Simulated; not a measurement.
# Optical response of CsSnI3, part 2 of 2

Aim: the dielectric function of CsSnI3, and the optical constants that follow from it. The cell comes from an older database entry, whose edges can differ from later determinations, mostly by under a per cent.

DFT, PBE, plane-wave PAW, default files, scalar-relativistic, independent-particle optical response without local fields.

So far. Step 2 (Ground state and bands): There is a gap, 0.31 eV on the path, so no carriers' term is needed. The cell is left with a pressure of 0.8 GPa, as it stands unrelaxed at this level.

The database entry behind the starting cell lists a temperature of 500 K, so it need not match the best structure at ambient conditions.

## Step 3: Spectrum (continued)

The Im ε, any direction has structure finer than the step of the table below, so its rows give means over 0.5 eV, whole bins alone (the curve runs from 0 to 20 eV). Peaks (eV: height): 2.50: 8.36, 6.10: 5.81, 8.20: 4.32, 13.35: 2.30.

Im ε, any direction against photon energy; means over each step:

| photon energy (eV) | Im ε, any direction |
| --- | --- |
| 0.5 | 1.52 |
| 1.0 | 3.24 |
| 1.5 | 6.62 |
| 2.0 | 7.62 |
| 2.5 | 7.86 |
| 3.0 | 5.04 |
| 3.5 | 4.37 |
| 4.0 | 2.62 |
| 4.5 | 2.08 |
| 5.0 | 2.24 |
| 5.5 | 2.80 |
| 6.0 | 5.34 |
| 6.5 | 4.86 |
| 7.0 | 3.12 |
| 7.5 | 2.91 |
| 8.0 | 3.67 |
| 8.5 | 3.54 |
| 9.0 | 2.55 |
| 9.5 | 1.75 |
| 10.0 | 1.66 |
| 10.5 | 1.43 |
| 11.0 | 1.08 |
| 11.5 | 1.20 |
| 12.0 | 0.959 |
| 12.5 | 1.31 |
| 13.0 | 1.69 |
| 13.5 | 2.04 |
| 14.0 | 1.78 |
| 14.5 | 1.33 |
| 15.0 | 0.998 |
| 15.5 | 0.852 |
| 16.0 | 0.600 |
| 16.5 | 0.481 |
| 17.0 | 0.427 |
| 17.5 | 0.376 |
| 18.0 | 0.326 |
| 18.5 | 0.336 |
| 19.0 | 0.354 |
| 19.5 | 0.300 |

Re ε, any direction against photon energy:

| photon energy (eV) | Re ε, any direction |
| --- | --- |
| 0.0 | 10.0 |
| 0.5 | 10.6 |
| 1.0 | 10.4 |
| 1.5 | 10.1 |
| 2.0 | 6.15 |
| 2.5 | 3.19 |
| 3.0 | 1.95 |
| 3.5 | 0.763 |
| 4.0 | 1.24 |
| 4.5 | 2.27 |
| 5.0 | 2.92 |
| 5.5 | 4.21 |
| 6.0 | 3.33 |
| 6.5 | 0.400 |
| 7.0 | 0.403 |
| 7.5 | 0.858 |
| 8.0 | 1.56 |
| 8.5 | -0.430 |
| 9.0 | -0.631 |
| 9.5 | -0.395 |
| 10.0 | -0.0230 |
| 10.5 | -0.0965 |
| 11.0 | 0.195 |
| 11.5 | 0.309 |
| 12.0 | 0.592 |
| 12.5 | 1.07 |
| 13.0 | 0.824 |
| 13.5 | 0.0750 |
| 14.0 | 0.0852 |
| 14.5 | -0.533 |
| 15.0 | -0.0655 |
| 15.5 | -0.356 |
| 16.0 | -0.129 |
| 16.5 | -0.0305 |
| 17.0 | 0.145 |
| 17.5 | 0.173 |
| 18.0 | 0.276 |
| 18.5 | 0.328 |
| 19.0 | 0.348 |
| 19.5 | 0.346 |
| 20.0 | 0.373 |

The refractive index n and extinction k by photon energy:

| photon energy (eV) | n | k |
| --- | --- | --- |
| 0.0 | 3.17 | 0 |
| 0.5 | 3.27 | 0.253 |
| 1.0 | 3.27 | 0.484 |
| 1.5 | 3.35 | 1.04 |
| 2.0 | 2.81 | 1.33 |
| 2.5 | 2.46 | 1.70 |
| 3.0 | 1.88 | 1.26 |
| 3.5 | 1.62 | 1.37 |
| 4.0 | 1.43 | 0.899 |
| 4.5 | 1.63 | 0.631 |
| 5.0 | 1.82 | 0.633 |
| 5.5 | 2.14 | 0.609 |
| 6.0 | 2.22 | 1.27 |
| 6.5 | 1.64 | 1.52 |
| 7.0 | 1.32 | 1.15 |
| 7.5 | 1.41 | 1.06 |
| 8.0 | 1.68 | 1.12 |
| 8.5 | 1.25 | 1.41 |
| 9.0 | 1.01 | 1.28 |
| 9.5 | 0.823 | 1.04 |
| 10.0 | 0.910 | 0.923 |
| 10.5 | 0.809 | 0.867 |
| 11.0 | 0.776 | 0.638 |
| 11.5 | 0.900 | 0.709 |
| 12.0 | 0.922 | 0.509 |
| 12.5 | 1.17 | 0.553 |
| 13.0 | 1.14 | 0.689 |
| 13.5 | 1.05 | 1.02 |
| 14.0 | 0.999 | 0.956 |
| 14.5 | 0.689 | 1.00 |
| 15.0 | 0.672 | 0.719 |
| 15.5 | 0.507 | 0.783 |
| 16.0 | 0.491 | 0.609 |
| 16.5 | 0.473 | 0.504 |
| 17.0 | 0.540 | 0.382 |
| 17.5 | 0.536 | 0.339 |
| 18.0 | 0.590 | 0.268 |
| 18.5 | 0.629 | 0.261 |
| 19.0 | 0.653 | 0.279 |
| 19.5 | 0.634 | 0.236 |
| 20.0 | 0.635 | 0.173 |

The loss function −Im 1/ε at q → 0, any direction has structure finer than the step of the table below, so its rows give means over 0.5 eV, whole bins alone (the curve runs from 0 to 20 eV). Peaks (eV: height): 10.95: 0.973, 16.85: 2.36, 17.40: 2.38.

Loss function −Im 1/ε at q → 0, any direction against energy loss; means over each step:

| energy loss (eV) | loss function −Im 1/ε at q → 0, any direction |
| --- | --- |
| 0.5 | 0.0132 |
| 1.0 | 0.0267 |
| 1.5 | 0.0479 |
| 2.0 | 0.0794 |
| 2.5 | 0.111 |
| 3.0 | 0.176 |
| 3.5 | 0.223 |
| 4.0 | 0.304 |
| 4.5 | 0.224 |
| 5.0 | 0.167 |
| 5.5 | 0.115 |
| 6.0 | 0.134 |
| 6.5 | 0.206 |
| 7.0 | 0.313 |
| 7.5 | 0.309 |
| 8.0 | 0.241 |
| 8.5 | 0.281 |
| 9.0 | 0.372 |
| 9.5 | 0.549 |
| 10.0 | 0.600 |
| 10.5 | 0.699 |
| 11.0 | 0.875 |
| 11.5 | 0.766 |
| 12.0 | 0.749 |
| 12.5 | 0.479 |
| 13.0 | 0.466 |
| 13.5 | 0.485 |
| 14.0 | 0.556 |
| 14.5 | 0.682 |
| 15.0 | 0.980 |
| 15.5 | 1.06 |
| 16.0 | 1.59 |
| 16.5 | 2.08 |
| 17.0 | 2.17 |
| 17.5 | 2.24 |
| 18.0 | 1.84 |
| 18.5 | 1.52 |
| 19.0 | 1.45 |
| 19.5 | 1.46 |

The reflectivity at normal incidence, any direction has structure finer than the step of the table below, so its rows give means over 1 eV, whole bins alone (the curve runs from 0 to 20 eV). Peaks (eV: height): 2.6: 34.3, 6.5: 29.2, 9.2: 29.5, 13.6: 20.2, 14.6: 30.3, 15.4: 29.7.

Table of reflectivity at normal incidence, any direction by photon energy; means over each step:

| photon energy (eV) | reflectivity at normal incidence, any direction (%) |
| --- | --- |
| 1 | 29.7 |
| 2 | 32.1 |
| 3 | 27.8 |
| 4 | 16.0 |
| 5 | 12.6 |
| 6 | 24.6 |
| 7 | 22.4 |
| 8 | 21.8 |
| 9 | 28.6 |
| 10 | 20.2 |
| 11 | 14.1 |
| 12 | 7.90 |
| 13 | 11.5 |
| 14 | 21.0 |
| 15 | 24.7 |
| 16 | 24.9 |
| 17 | 16.5 |
| 18 | 9.98 |
| 19 | 7.17 |

Optical constants at common wavelengths, from n + ik = √ε:

| wavelength (nm) | n | k | R (%) | 1/α |
| --- | --- | --- | --- | --- |
| 1550 | 3.24 | 0.387 | 28.5 | 319 nm |
| 1064 | 3.31 | 0.592 | 30.0 | 143 nm |
| 800 | 3.30 | 1.126 | 33.2 | 57 nm |
| 633 | 2.83 | 1.321 | 31.1 | 38 nm |
| 405 | 1.91 | 1.246 | 23.8 | 26 nm |
| 365 | 1.76 | 1.410 | 26.7 | 21 nm |
| 248 | 1.82 | 0.633 | 12.9 | 31 nm |

Rows near the edge hang on the gap, which this functional as a rule makes too small, and phonon-assisted absorption is left out.

A polished face would reflect 32 % of daylight and look grey (CIE x = 0.311, y = 0.336 under D65).

The f-sum over the summed bands holds 53.6 of the cell's 74 electrons outside the frozen cores. Up to 20 eV the strength has a mean oscillator energy of 4.6 eV, well above the main peak, so higher transitions carry much of it.

## Step 4: Results

* gap on the path: 0.307 eV
* least direct gap on the path: 0.307 eV
* electronic dielectric constant ε∞, mean over x, y and z (by symmetry where fewer were run) (independent particles): 10.0
* absorption onset, first axis (α over 10⁴ cm⁻¹, or the direct gap if that lies higher): 0.451 eV
* main peak of Im epsilon, first axis: 2.49 eV
* photocurrent from vertical transitions in a film 500 nm thick on a perfect mirror (two passes), AM1.5G, no front reflection, all carriers collected: 65.9 mA/cm²

**Reading.** At this level (PBE, independent particles) CsSnI3 has ε∞ = 10.0 and n = 3.24 at 1550 nm; absorption sets in near 0.5 eV, and Im ε peaks at 2.5 eV. The gap on the path is direct, 0.31 eV. The absorption coefficient passes 10⁴ cm⁻¹ at 0.45 eV, in the infrared, so it absorbs across the visible. Distinct maxima of Im ε, read by a parabola through the highest points, lie at 1.67 eV (7.9), 2.49 eV (8.4), 3.28 eV (5.2) and 6.11 eV (5.8). The f-sum over the summed bands holds 53.6 of the cell's 74 electrons outside the frozen cores. Up to 20 eV the strength has a mean oscillator energy of 4.6 eV, well above the main peak, so higher transitions carry much of it. A polished face would reflect 32 % of daylight and look grey (CIE x = 0.311, y = 0.336 under D65). Excitons and phonon-assisted transitions are missing, and so are local fields; PBE gaps are as a rule too small, which pulls the onset down and ε∞ up. In the base run ε includes the program's bounded estimate of what the bands above those summed add. Spin-orbit coupling is left out although heavy atoms are present.

Wall times in the study that this comes from, which may hold more runs than are used here (PBE, CsSnI3, 5 atoms, k-mesh 4×4×4, cutoff 420 eV), all on 4 threads of AMD EPYC 9R14 (Zen 4), shared host:

| run | dense mesh | wall time |
| --- | --- | --- |
| SCF and bands | – | 4.8 s |
| SCF and optical response | 4×4×4 | 39 s |

[Hosts, paths, dates, database ids (printed as entryN), source tags and the programs' standing remarks are cut or masked in the printed files.]
